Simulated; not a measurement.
# Effective band structure of ZrB2 after a short run at 150 K, part 2 of 2

Aim: the bands of ZrB2 after a short run at 150 K unfolded onto the small cell's zone, to see what atomic motion does to them.

DFT, PBE, plane-wave PAW, default files, scalar-relativistic.

So far. Step 2 (Dynamics at 150 K): Mean square displacement at the end: Zr 6.1e-4 Å², B 0.0015 Å².

## 3. Effective bands (continued)

Window up to 4.1 eV. Shell moments, by row:

| element | shell | occupied states an atom | centre of occupied part (eV) | rms width of occupied part (eV) | centre up to the window's top (eV) | rms width up to the window's top (eV) |
| --- | --- | --- | --- | --- | --- | --- |
| B | 2s | 0.7281 | -9.287 | 3.633 | -7.979 | 5.11 |
| B | 2p | 2.56 | -5.443 | 4.643 | -4.14 | 5.162 |
| Zr | 4s | 0.09156 | -8.041 | 3.593 | -8.041 | 3.593 |
| Zr | 5s | 0.3111 | -9.113 | 5.704 | -7.822 | 6.533 |
| Zr | 4p | 5.741 | -26.69 | 0.2633 | -26.69 | 0.2633 |
| Zr | 5p* | 0.2674 | -5.852 | 3.263 | -2.961 | 4.858 |
| Zr | 4d | 3.011 | -4.027 | 3.467 | -0.6615 | 4.144 |

Shapes are the site's partial DOS without matrix elements, which overweights lines from ligand s bands. Emission peaks, by row:

| line | energy (eV) | height (%) |
| --- | --- | --- |
| Zr L-beta2 | -2.45 | 100 |
| B K | -9.6 | 16.58 |
| B K | -3.3 | 100 |
| B K, E along x | -9.6 | 24.06 |
| B K, E along x | -4.45 | 77.22 |
| B K, E along y | -9.6 | 24.63 |
| B K, E along y | -4.45 | 77.37 |
| B K, E along z | -3.2 | 154.9 |

The spectra weight each projected shell by its atomic cross section (Dirac–Hartree–Slater) and angular factor, for unpolarised light with the analyser at 45° from the beam. Broadening, on top of any smearing of the DOS itself: a Gaussian of 0.2 eV and a Lorentzian of 0.05 eV plus 0.08 times the binding energy (full widths), Fermi edge at 300 K. Curves are cut 10 eV under the photon energy, above any shell that the free atom's threshold puts out of reach, or at the lower edge of the window: 11.2 eV at 21.2 eV, 28.9 eV at 60 eV, 28.9 eV at 1486.7 eV, 28.9 eV at 5950 eV and 28.9 eV at 9251.7 eV. A star in tables and legends marks shells that hold the states left over by the projection (0.2 % of the filled ones), a stand-in for orbitals that the files don't project on. Dipole terms alone, which is rough above 3 keV; no background, satellites or final-state effects.

Share of each shell in the spectrum's area (%), by photon energy:

| shell | 21.2 eV | 60 eV | 1486.7 eV | 5950 eV | 9251.7 eV |
| --- | --- | --- | --- | --- | --- |
| B 2s | 3.4 | 16.0 | 1.3 | 0.6 | 0.5 |
| B 2p | 28.4 | 26.8 | 0.1 | 0.0 | 0.0 |
| Zr 4s | 0.0 | 0.0 | 1.5 | 3.0 | 4.0 |
| Zr 4p | 0.0 | 47.2 | 83.9 | 91.8 | 92.0 |
| Zr 4d | 68.1 | 9.5 | 12.5 | 3.5 | 2.2 |

States with weight above 0.08 nearest the zero at Γ of the zone, within the window kept, -9.0 to 2.5 eV (levels that the program groups as degenerate share a row):

| E (eV) | weight, total |
| --- | --- |
| -2.65 | 0.09 |
| -2.62 | 0.95 |
| -2.57 | 0.97 |
| -2.55 | 0.92 |
| -2.31 | 0.99 |

States with weight above 0.08 nearest the zero at M of the zone, within the window kept, -9.0 to 2.5 eV (levels that the program groups as degenerate share a row):

| E (eV) | weight, total |
| --- | --- |
| -3.04 | 0.49 |
| -3.02 | 0.26 |
| -2.98 | 0.19 |
| -2.68 | 0.41 |
| -2.66 | 0.14 |
| -2.60 | 0.41 |
| 2.15 | 0.09 |
| 2.29 | 0.92 |
| 2.33 | 0.53 |
| 2.39 | 0.37 |

States with weight above 0.08 nearest the zero at K of the zone, within the window kept, -9.0 to 2.5 eV (levels that the program groups as degenerate share a row):

| E (eV) | weight, total |
| --- | --- |
| -7.76 | 0.99 |
| -7.73 | 0.99 |
| -6.88 | 0.83 |
| -6.85 | 0.15 |
| -2.44 | 0.94 |
| -2.40 | 0.97 |
| 1.59 | 0.96 |
| 1.60 | 0.96 |

States with weight above 0.08 nearest the zero at A of the zone, within the window kept, -9.0 to 2.5 eV (levels that the program groups as degenerate share a row):

| E (eV) | weight, total |
| --- | --- |
| -6.91 | 0.89 |
| -1.09 | 0.15 |
| -0.95 | 0.84 |
| -0.88 | 0.98 |
| 0.33 | 0.99 |
| 0.38 | 0.98 |
| 0.80 | 0.94 |
| 0.81 | 0.99 |
| 1.79 | 0.15 |
| 1.90 | 0.80 |

The DOS rests on a finite mesh, so a small value at the Fermi level is uncertain. At the Fermi level the DOS is 1.82 states/eV a cell, and on the broadened curves Zr 4d holds 76 % of the total there.

## 4. The host crystal

System of this step: ZrB2. Symmetry: P6/mmm, No. 191, hexagonal system. The conventional cell has a = 3.170 Å, b = 3.170 Å, c = 3.533 Å, α = 90.00°, β = 90.00°, γ = 120.00°. Zr has 12 B at 2.54 Å nearest. B has 3 B at 1.83 Å and 6 Zr at 2.54 Å nearest. Farther neighbours are not listed.

The perfect host is the reference for the supercell.

input.yaml

```yaml
crystal:
  lattice:
    - [3.17, 0.0, 0.0]
    - [-1.585, 2.74530053, 0.0]
    - [0.0, 0.0, 3.533]
  atoms:
    - { symbol: Zr, position: [0.0, 0.0, 0.0] }
    - { symbol: B, position: [0.6666666667, 0.3333333333, 0.5] }
    - { symbol: B, position: [0.3333333333, 0.6666666667, 0.5] }
kpoints:
  mp_grid: { grid: [18, 18, 12] }
  band_path:
    path:
      - [0.0, 0.0, 0.0]
      - [0.5, 0.0, 0.0]
      - [0.333333, 0.333333, 0.0]
      - [0.0, 0.0, 0.0]
      - [0.0, 0.0, 0.5]
      - [0.5, 0.0, 0.5]
      - [0.333333, 0.333333, 0.5]
    npoints: 11
scf:
  occupations: { method: fermi_dirac, width: 0.05 }
  n_extra_bands: 12
hamiltonian:
  xc: pbe
  pseudopotentials: { kind: paw }
output:
  forces: true
  stress: true
  dos:
    projected: true
    de: 0.05
    e_range: [-30, 12]
    nscf_kmesh: { grid: [24, 24, 16] }
  fatbands: true
```

Launch:

```
$ dft run input.yaml --threads 2 --pin off --max-ram 6144MiB --backend cpu --events-out ev --progress --plain --runs-dir out
```

Run time: 16 s. Hardware: 2 threads of Arm Neoverse N1, shared host; peak memory 0.42 GiB; 32 s of CPU time.

This step gave:

| Item | Value |
| --- | --- |
| free energy | -4498.7223 eV |
| energy at zero smearing | -4498.7213 eV |
| smearing term TS | 0.001984 eV |
| Fermi energy | 15.84 eV |
| symmetry operations | 24 |
| pressure | 0.7619 GPa |
| DOS at the Fermi level | 0.2637 states/eV/cell |

The electronic bands at the labelled points (eV, zero at the Fermi level; # counts the bands kept):

| point | #2 | #3 | #4 | #5 | #6 | #7 | #8 | #9 |
| --- | --- | --- | --- | --- | --- | --- | --- | --- |
| Γ | -2.67 | -2.67 | -2.62 | -2.38 | 3.36 | 3.36 | 4.14 | 4.14 |
| 0.55 of the way | -5.54 | -3.41 | -2.81 | -2.07 | 2.22 | 2.69 | 3.42 | 3.55 |
| M | -8.55 | -3.93 | -3.10 | -2.72 | 2.19 | 2.27 | 4.89 | 4.96 |
| 0.45 of the way | -8.40 | -4.91 | -3.63 | -0.95 | -0.35 | 3.26 | 4.49 | 5.32 |
| K | -7.82 | -6.95 | -2.49 | -2.49 | 1.53 | 1.53 | 3.11 | 8.47 |
| 0.45 of the way | -5.73 | -4.12 | -3.44 | -0.90 | 0.96 | 1.25 | 4.55 | 5.95 |
| Γ | -2.67 | -2.67 | -2.62 | -2.38 | 3.36 | 3.36 | 4.14 | 4.14 |
| 0.45 of the way | -4.98 | -2.19 | -2.19 | -0.18 | 1.44 | 1.44 | 2.81 | 2.81 |
| A | -6.99 | -1.00 | -1.00 | 0.29 | 0.29 | 0.74 | 0.74 | 1.79 |
| 0.45 of the way | -5.65 | -4.42 | -3.37 | -1.41 | 2.14 | 2.45 | 2.53 | 3.72 |
| L | -7.03 | -4.65 | -4.16 | -2.04 | 3.70 | 4.04 | 5.26 | 6.20 |
| 0.45 of the way | -7.51 | -4.81 | -3.67 | -2.25 | 3.82 | 4.94 | 5.53 | 6.21 |
| H | -8.78 | -4.96 | -2.71 | -2.71 | 4.05 | 5.98 | 5.98 | 6.53 |

Of the projections kept (Zr s, Zr d, B s, B p, not projected), the largest for each band there; the rest of the weight can lie on other orbitals:

| point | #2 | #3 | #4 | #5 | #6 | #7 | #8 | #9 |
| --- | --- | --- | --- | --- | --- | --- | --- | --- |
| Γ | B p 0.62 | B p 0.62 | Zr d 0.87 | B p 0.94 | Zr d 1.00 | Zr d 1.00 | Zr d 0.62 | Zr d 0.62 |
| M | B s 0.59 | Zr d 0.52 | B p 0.98 | Zr d 0.87 | B p 0.95 | Zr d 0.98 | Zr d 0.94 | Zr d 0.74 |
| K | B p 0.42 | B p 0.73 | Zr d 0.54 | Zr d 0.54 | Zr d 0.78 | Zr d 0.78 | Zr d 0.80 | B p 0.53 |
| Γ | B p 0.62 | B p 0.62 | Zr d 0.87 | B p 0.94 | Zr d 1.00 | Zr d 1.00 | Zr d 0.62 | Zr d 0.62 |
| A | B p 0.59 | B p 0.99 | B p 0.99 | Zr d 0.71 | Zr d 0.71 | Zr d 0.99 | Zr d 0.99 | Zr d 0.86 |
| L | B p 0.67 | B p 0.71 | Zr d 0.62 | B p 0.91 | Zr d 0.87 | B s 0.61 | Zr d 1.00 | Zr d 0.60 |

Simulated valence spectra by photon energy, shown to 13 eV, since a deeper line would dwarf them at some energies; the 100 % can be that line's tail at the edge; this run's widths, added to any smearing of the DOS itself: Gaussian 0.1 eV, Lorentzian 0.2 eV plus 0.05 an eV of depth. The intensity by binding energy, zero at the Fermi level; values in % of the maximum within 13 eV:

| binding energy (eV) | 21.2 eV | 60 eV | 1486.7 eV | 5414.7 eV |
| --- | --- | --- | --- | --- |
| -1.0 | 1.60 | 1.68 | 3.35 | 4.91 |
| -0.5 | 2.49 | 2.36 | 4.64 | 5.89 |
| 0.0 | 9.29 | 6.85 | 14.9 | 12.3 |
| 0.5 | 18.1 | 12.7 | 28.3 | 20.9 |
| 1.0 | 35.1 | 24.3 | 52.9 | 36.9 |
| 1.5 | 51.6 | 36.9 | 74.9 | 51.4 |
| 2.0 | 69.8 | 54.0 | 93.2 | 63.7 |
| 2.5 | 85.6 | 75.0 | 97.8 | 67.4 |
| 3.0 | 81.2 | 79.1 | 81.5 | 64.5 |
| 3.5 | 93.8 | 94.2 | 94.9 | 91.3 |
| 4.0 | 63.7 | 68.6 | 66.6 | 84.6 |
| 4.5 | 53.9 | 62.8 | 55.9 | 88.5 |
| 5.0 | 43.9 | 54.4 | 47.7 | 90.7 |
| 5.5 | 34.1 | 45.6 | 44.7 | 99.5 |
| 6.0 | 27.0 | 39.4 | 37.7 | 82.9 |
| 6.5 | 23.9 | 38.3 | 33.2 | 67.1 |
| 7.0 | 23.6 | 41.5 | 31.0 | 53.3 |
| 7.5 | 23.9 | 44.5 | 31.9 | 52.7 |
| 8.0 | 20.3 | 39.8 | 29.6 | 51.3 |
| 8.5 | 14.9 | 31.5 | 24.3 | 43.5 |
| 9.0 | 17.2 | 37.8 | 29.7 | 52.0 |
| 9.5 | 23.3 | 52.1 | 41.0 | 68.2 |
| 10.0 | 25.6 | 60.8 | 47.8 | 82.6 |
| 10.5 | 20.0 | 56.7 | 43.8 | 89.4 |
| 11.0 | 11.6 | 42.5 | 35.6 | 88.1 |
| 11.5 | - | 28.3 | 28.0 | 79.5 |
| 12.0 | - | 18.7 | 22.0 | 66.0 |
| 12.5 | - | 11.2 | 15.7 | 46.5 |

The spectra weight each projected shell by its atomic cross section (Dirac–Hartree–Slater) and angular factor, for linear light with the analyser at 0° from the polarisation. Broadening, on top of any smearing of the DOS itself: a Gaussian of 0.1 eV and a Lorentzian of 0.2 eV plus 0.05 times the binding energy (full widths), Fermi edge at 77 K. Curves are cut 10 eV under the photon energy, above any shell that the free atom's threshold puts out of reach, or at the lower edge of the window: 11.2 eV at 21.2 eV, 28.8 eV at 60 eV, 28.8 eV at 1486.7 eV and 28.8 eV at 5414.7 eV. Dipole terms alone, which is rough above 3 keV; no background, satellites or final-state effects.

Share of each shell in the spectrum's area (%), by photon energy:

| shell | 21.2 eV | 60 eV | 1486.7 eV | 5414.7 eV |
| --- | --- | --- | --- | --- |
| Zr 4s | 0.0 | 0.0 | 1.8 | 3.9 |
| Zr 4p | 0.0 | 41.0 | 86.3 | 91.5 |
| Zr 4d | 52.4 | 12.0 | 9.6 | 2.5 |
| B 2s | 6.3 | 20.6 | 1.6 | 0.8 |
| B 2p | 41.0 | 26.0 | 0.0 | 0.0 |

Cross sections used, in Mb an electron:

| shell | 21.2 eV | 60 eV | 1486.7 eV | 5414.7 eV |
| --- | --- | --- | --- | --- |
| Zr 4s | - | - | 0.0025 | 2.0e-4 |
| Zr 4p | - | 0.21 | 0.0024 | 1.1e-4 |
| Zr 4d | 5.5 | 0.081 | 5.6e-4 | 6.9e-6 |
| B 2s | 0.80 | 0.29 | 1.4e-4 | 2.8e-6 |
| B 2p | 1.6 | 0.12 | 2.4e-6 | 1.4e-8 |

The DOS rests on a finite mesh, so a small value at the Fermi level is uncertain. At the Fermi level the DOS is 0.26 states/eV a cell, and on the broadened curves Zr 4d holds 73 % of the total there.

## 5. Other settings: accuracy = "high"

This step: DFT, PBE, plane-wave PAW, default files, scalar-relativistic; changed: accuracy = "high".

System of this step: ZrB2. The cell holds 24 atoms: 8 Zr and 16 B. Cell: a = 6.529 Å, b = 6.529 Å, c = 7.258 Å, α = 105.3°, β = 74.7°, γ = 65.5°. It derives from ZrB2. How the cell was made: md; 150 K.

Some settings are changed to see whether the read-outs move.

input.yaml

```yaml
crystal:
  lattice:
    - [-4.755, 2.74530053, 3.533]
    - [-4.755, 2.74530053, -3.533]
    - [-3.17, -5.49060106, 3.533]
  atoms:
    - { symbol: Zr, position: [0.8752036585, 0.6286435007, 0.7474298872] }
    - { symbol: Zr, position: [0.3699935383, 0.1296668086, 0.7520810717] }
    - { symbol: Zr, position: [0.253216384, 0.7517566251, 0.4994501903] }
    - { symbol: Zr, position: [0.7456300862, 0.2555969081, 0.4971935985] }
    - { symbol: Zr, position: [0.6222386388, 0.8797826935, 0.2486069008] }
    - { symbol: Zr, position: [0.1225762784, 0.3777480287, 0.249633298] }
    - { symbol: Zr, position: [0.4926146832, 0.5126119134, 0.0037592643] }
    - { symbol: Zr, position: [-0.005135972, 0.0063054765, -0.000819042] }
    - { symbol: B, position: [0.1604897471, 0.1707449087, 0.4986339691] }
    - { symbol: B, position: [0.6663571654, 0.6714207942, 0.499057435] }
    - { symbol: B, position: [0.5401171112, 0.2948813047, 0.2491597563] }
    - { symbol: B, position: [0.043605804, 0.78734554, 0.2448810023] }
    - { symbol: B, position: [0.9164312438, 0.418615025, 0.0023550455] }
    - { symbol: B, position: [0.4205008023, 0.9141017327, -0.0035465623] }
    - { symbol: B, position: [0.7878956557, 0.0506746857, 0.7511215185] }
    - { symbol: B, position: [0.2912356028, 0.539877317, 0.748108786] }
    - { symbol: B, position: [0.3260745198, 0.3357545174, 0.5009333508] }
    - { symbol: B, position: [0.8388459074, 0.8305582662, 0.4982047175] }
    - { symbol: B, position: [0.7050264009, 0.4684781692, 0.2506247109] }
    - { symbol: B, position: [0.205750923, 0.964477849, 0.2436884982] }
    - { symbol: B, position: [0.0728435948, 0.5888470852, -0.002363946] }
    - { symbol: B, position: [0.5802413721, 0.0920512969, -0.001925985] }
    - { symbol: B, position: [0.9505815562, 0.2178765377, 0.7462855499] }
    - { symbol: B, position: [0.4595674874, 0.7071668287, 0.745086159] }
kpoints:
  mp_grid: { grid: [6, 6, 6] }
scf:
  occupations: { method: fermi_dirac, width: 0.05 }
  n_extra_bands: 25
hamiltonian:
  xc: pbe
  pseudopotentials: { kind: paw }
output:
  forces: true
  stress: true
  eigenstates:
    kpoints:
      - [0.0, 0.0, 0.0]
      - [-0.125, -0.125, -0.25]
      - [-0.25, -0.25, -0.5]
      - [-0.375, -0.375, 0.25]
      - [-0.5, -0.5, 0.0]
      - [-0.25, -0.25, -0.166666]
      # [... 12 more points ...]
      - [0.25, 0.25, 0.333334]
      - [0.5, -0.5, 0.166668]
    e_range: [-9.0, 4.0]
    unfold: { supercell_matrix: [[-1, 1, 1], [-1, 1, -1], [-2, -2, 1]] }
accuracy: high
```

The job ended after 7.7 min (2 threads; peak memory 1.9 GiB).

This step gave:

```
free energy             : -35989.6115 eV
energy at zero smearing : -35989.6041 eV
smearing term TS        : 0.01465 eV
Fermi energy            : 15.76 eV
symmetry operations     : 1
pressure                : 0.9850 GPa
```

A(k,E), total over k along the path and E. Zero: Fermi level.

Values in eV⁻¹, 12 rows by 16 columns, each cell a mean:
```
0.1 0.5 0.8 1.4 0.5 0.4 0.3 0.1 0.8 0.6 0.7 1.8 1.1 0.0 0.0 0.0
0.0 0.0 0.0 0.0 0.4 1.0 1.4 0.0 0.0 1.8 2.9 1.7 0.3 0.0 0.0 0.0
0.0 0.0 0.0 0.1 0.1 0.6 0.1 0.0 0.0 0.9 1.5 1.4 0.2 0.0 0.0 0.0
0.0 0.0 0.0 0.4 1.0 0.7 0.8 0.0 0.5 0.2 0.9 1.0 0.1 0.0 0.0 0.0
0.4 0.6 0.4 0.1 0.1 0.1 0.2 0.6 0.4 1.5 1.2 0.3 0.8 0.8 0.6 0.2
3.4 2.0 1.6 1.4 0.8 0.7 0.5 2.8 2.5 0.5 0.0 0.9 0.4 0.3 0.4 1.6
0.3 1.0 1.0 1.1 0.6 0.6 1.6 0.7 0.7 0.2 0.0 0.0 0.8 0.3 0.8 0.3
0.0 0.1 0.1 0.2 0.2 0.1 0.1 0.1 0.1 0.1 0.0 0.0 0.9 1.7 1.2 0.9
0.0 0.4 0.3 0.2 0.4 0.7 0.8 0.0 0.0 0.7 0.0 0.0 0.8 0.1 0.1 0.2
0.0 0.0 0.2 0.0 0.3 0.7 0.1 0.0 0.0 0.1 0.7 0.7 0.3 0.8 0.2 0.0
0.0 0.0 0.5 0.1 0.9 0.8 0.0 0.0 0.0 0.0 0.2 0.3 0.0 0.2 0.8 0.2
0.0 0.0 0.0 1.2 1.3 0.2 0.0 0.0 0.0 0.0 0.0 0.0 0.0 0.0 0.0 1.1
```
Columns: k along the path (Å⁻¹) from 0 to 5.82 (not evenly spaced); rows upwards: E (eV) from -8.7 to 2.45.

Peaks of A(k,E) at the labelled points: for each region the eleven nearest the zero at most, each over 6 % of that point's highest, and the highest may be left out; weight and spread sum the levels within three half widths or 0.3 eV, so near peaks share levels. Peaks of the spectral function:

| point | weight on | E (eV) | A (1/eV) | weight near the peak | rms spread of levels (eV) |
| --- | --- | --- | --- | --- | --- |
| Γ | total | -2.58 | 10.66 | 3.913 | 0.122 |
| Γ | total | -2.32 | 4.906 | 3.878 | 0.127 |
| M | total | -8.5 | 3.445 | 0.979 | 0.034 |
| M | total | -3.88 | 3.764 | 0.989 | 0.035 |
| M | total | -3.02 | 3.702 | 1.026 | 0.071 |
| M | total | -2.66 | 3.417 | 0.996 | 0.056 |
| M | total | 2.32 | 6.275 | 1.96 | 0.055 |
| K | total | -7.74 | 7.649 | 1.988 | 0.015 |
| K | total | -6.88 | 3.911 | 0.999 | 0.015 |
| K | total | -2.42 | 7.161 | 1.975 | 0.051 |
| K | total | 1.6 | 7.667 | 1.984 | 0.028 |
| A | total | -6.92 | 3.821 | 0.975 | 0.011 |
| A | total | -0.9 | 6.002 | 1.995 | 0.062 |
| A | total | 0.36 | 7.451 | 1.974 | 0.025 |
| A | total | 0.8 | 7.849 | 1.988 | 0.045 |
| A | total | 1.9 | 3.478 | 1.004 | 0.058 |
| L | total | -6.94 | 3.898 | 0.996 | 0.012 |
| L | total | -4.58 | 3.943 | 1.011 | 0.021 |
| L | total | -4.08 | 3.944 | 0.98 | 0.011 |
| L | total | -2 | 3.639 | 0.95 | 0.017 |
| H | total | -4.88 | 3.865 | 0.993 | 0.014 |
| H | total | -2.64 | 7.658 | 1.974 | 0.024 |

Levels are drawn here with a half width of 0.08 eV, so heights of A(k,E) don't compare between steps with other widths.

The free energy moves by 0.0 meV an atom against the base run.

## 6. Summary of results

- least gap of the main run, on its meshes and path: under 0.05 eV or none
- weight of the stored levels near the edges (6 eV each way at most) held by levels of under half a state: 12 %, in 5.4 levels a point
- strongest listed peak within 13 eV of the zero, at 1486.7 eV: 2.2 eV binding, mostly Zr 4d
- strongest listed peak within 13 eV of the zero, at 21.2 eV: 3.3 eV binding, mostly Zr 4d
- Zr 4d centre of the filled part: -4.03 eV (3.0 states an atom)

What this shows: In ZrB2 after a short run at 150 K, 79 % of the unfolded weight of the stored levels near the edges (6 eV each way at most) lies in levels of weight 0.8 or more, which follow one band of the small cell, and 12 % in levels under 0.5; close or degenerate levels can share a band's weight without a visible splitting, and the cell has no clear gap on its mesh. At 21.2 eV the valence spectrum has its highest listed peaks within 10.8 eV at 0.6 eV (Zr 4d), 2.4 eV (Zr 4d) and 3.3 eV (Zr 4d). At 1486.7 eV the valence spectrum has its highest listed peaks within 13 eV at 0.6 eV (Zr 4d), 1.7 eV (Zr 4d), 2.2 eV (Zr 4d), 3.3 eV (Zr 4d) and 9.9 eV (mixed, Zr 4d leading), and the deeper Zr 4p line at 26.7 eV is higher still (without the spin–orbit splitting that a measurement shows). The shell named is the one with most of the intensity, cross sections included, not always the one with most states there. Point labels of the unfolded spectra are those of the small cell's ideal zone; band tables of other cells use their own zones, and a strained cell shifts the points a little. One cell of 24 atoms and one direction of each star were sampled; over many such cells the split levels would merge into broadened bands.

[Logs are printed without paths, hosts, clocks, repeated set-up lines and the standing remarks that a program may print on its own settings, such as how far it seeks lower states.]

[Hosts, paths, dates, database ids (printed as entryN), source tags and the programs' standing remarks are cut or masked in the printed files.]

[Maps of the electrostatic potential energy from the program leave out the sawtooth potential of an applied field or a dipole correction, so their vacuum need not be flat; work functions include it.]
